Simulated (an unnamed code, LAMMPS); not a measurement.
**What do other settings change for liquid CsBr at 900 K (86 atoms)?**

Density of this cell: 3.44 g/cm³. The cell holds 86 atoms: 43 Cs and 43 Br. Cell: a = 16.407 Å, b = 16.407 Å, c = 16.407 Å, α = 90.0°, β = 90.0°, γ = 90.0°. 86 atoms (43 Cs, 43 Br) placed at random at 3.18 g/cm³, melted at 1600 K for 10 ps at fixed volume with the Lennard-Jones and Coulomb ion parameters for SPC/E (Joung and Cheatham, J. Phys. Chem. B 112, 9020 (2008)), full charges. Snapshot at the end of a hold of 15 ps at 900 K and zero pressure.

Geometry: as in the input.

Reference run: Kohn-Sham DFT, PBE, PAW (set soft_2), plane waves (unnamed code), cutoff 420 eV, Γ point, fermi-dirac smearing of 0.05 eV.

| Item | Value |
| --- | --- |
| r.m.s. force component | 0.418 eV/Å |
| SCF cycles | 8 |
| time | 14 s on 16 threads of Arm Neoverse V1, shared host |

Q: Estimate how much each variant changes the results, and its time and memory.
- band solver Davidson
- double precision throughout
- exchange-correlation on the plain grid
- looser SCF threshold
- tighter SCF threshold
- more empty bands
- Anderson mixing
- direct minimisation
- support functions low
- support functions medium
- support functions high
- support functions, mixed precision
- support functions, no search for missed states
- truncated density matrix
- memory capped at 4.2 GiB

Differences are against the plane-wave reference (Kohn-Sham DFT, PBE, PAW (set soft_2), plane waves), whose r.m.s. force component is 0.418 eV/Å. Energies are set beside the reference only for runs with its functional, potentials and electron count. Times are for 16 threads of Arm Neoverse V1, shared host.

| run | Δ force, r.m.s. (meV/Å) | share of r.m.s. force (%) | Δ energy (meV/atom) | cycles | time | host memory (GiB) |
| --- | --- | --- | --- | --- | --- | --- |
| reference | - | - | - | 8 | 14 s | 5.4 |
| band solver Davidson | 0.005 | 0.0012 | 0 | 8 | 35 s | 5.8 |
| double precision throughout | 0 | 0 | 0 | 8 | 37 s | 4.5 |
| exchange-correlation on the plain grid | 0.27 | 0.0647 | -0.0496 | 8 | 13 s | 5.1 |
| looser SCF threshold | 0.055 | 0.0132 | 0 | 6 | 13 s | 5.4 |
| tighter SCF threshold | 0.003 | 7.0e-4 | 0 | 10 | 17 s | 5.5 |
| more empty bands | 0.009 | 0.0021 | 0 | 7 | 16 s | 6.0 |
| Anderson mixing | 0.004 | 0.001 | 0 | 10 | 16 s | 5.4 |
| direct minimisation | 0.004 | 9.0e-4 | 0 | 8 | 2 min | 6.2 |
| support functions low | 0.09 | 0.0216 | -0.406 | 13 | 51 s | 6.1 |
| support functions medium | 0.092 | 0.0221 | -0.405 | 15 | 54 s | 6.0 |
| support functions high | 0.035 | 0.0083 | -0.413 | 18 | 3.4 min | 11 |
| support functions, mixed precision | 0.092 | 0.0221 | -0.405 | 15 | 54 s | 5.4 |
| support functions, no search for missed states | 0.092 | 0.0221 | -0.405 | 15 | 52 s | 5.6 |
| truncated density matrix | 0.084 | 0.02 | -0.407 | 17 | 68 s | 5.9 |
| memory capped at 4.2 GiB | 0.003 | 7.0e-4 | 0 | 8 | 24 s | 3.4 |

Double precision throughout had no effect here: forces stay within 0.002 meV/Å and the energy within 0.002 meV/atom. Among numerical settings that move the forces the force difference runs from 0.003 meV/Å (tighter SCF threshold) to 0.27 meV/Å (exchange-correlation on the plain grid). At 86 atoms the fastest of the runs at a preset level, support functions low, takes 3.6 times the time of plane waves, in 13 SCF cycles against 8. Differences between support functions and plane waves include what basis error the plane-wave run still has. 

[Hosts, paths, dates, database ids (printed as entryN), source tags and the programs' standing remarks are cut or masked in the printed files.]
